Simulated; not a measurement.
# TiB2 (P6/mmm): energy less the reference against strain, fitted and tested on a withheld row

System: TiB2 (P6/mmm), 2 B and 1 Ti in the cell. From the study “TiB2 (P6/mmm) under biaxial strain in the (0001) plane, that of a and b”.

Method: DFT PBEsol, scalar-relativistic, plane waves, PAW; PAW set soft_1. Settings shared by all rows: cutoff 420 eV. The PAW files were made for PBE; the program adapts parts of them to the functional of the run, but their partial waves stay those of PBE, an approximation that was not tested in this session. Only the zone centre was solved, so an instability at another wavevector cannot show here.

Stress is positive in compression; energies are extrapolated to zero smearing, and E0 is that at rest; the edges not held and the atoms are relaxed in each cell; all runs use 15×15×16 k points and Methfessel-Paxton smearing of 0.2 eV.

Results; the value marked ? is withheld:

| strain (%) | energy less the reference (meV/atom) |
| --- | --- |
| -4 | 63.65 |
| -3 | 35.01 |
| -2 | 15.22 |
| -1 | 3.72 |
| 0 | 0.00 |
| 1 | 3.57 |
| 2 | 13.97 |
| 3 | 30.82 |
| 4 | ? |

Q: Fit the rows given and predict the energy less the reference at strain = 4 %.

**Law.** Counted from rest, the energy starts with the square of the strain, and a cubic term holds the first anharmonic part. In symbols, E = c2 x² + c3 x³, x in %, with energy less the reference in meV/atom.

**Fit.** Least squares on 7 rows gives c2 = 3.6589 and c3 = -0.079201.

| strain (%) | computed | fit | computed − fit |
| --- | --- | --- | --- |
| -4 | 63.65 | 63.611 | 0.039 |
| -3 | 35.01 | 35.069 | -0.059 |
| -2 | 15.22 | 15.269 | -0.049 |
| -1 | 3.72 | 3.738 | -0.018 |
| 1 | 3.57 | 3.580 | -0.010 |
| 2 | 13.97 | 14.002 | -0.032 |
| 3 | 30.82 | 30.792 | 0.028 |

The cubic term is negative, so stretching costs less than compression of the same size.

**Prediction.** At strain = 4 % the law predicts 53.474 meV/atom. The computed value is 53.68 meV/atom, 0.206 above the prediction. The row lies beyond the fitted rows, so this is an extrapolation. The miss is 5.6 times the rms residual of the fit, 0.037.

Wall times in the study that this comes from, which may hold more runs than are used here (PBEsol, TiB2, 3 atoms, cutoff 420 eV), all on 4 threads of Intel Xeon at 2.50GHz (Skylake/Cascade Lake), shared host:

| run | k-mesh | runs | wall time |
| --- | --- | --- | --- |
| cell relaxation | 15×15×14 | 1 | 24 s |
| cell relaxation | 15×15×16 | 9 | 14 to 23 s each |
| DFPT phonons | 15×15×16 | 9 | 51 to 75 s each |

[Hosts, paths, dates, database ids (printed as entryN), source tags and the programs' standing remarks are cut or masked in the printed files.]
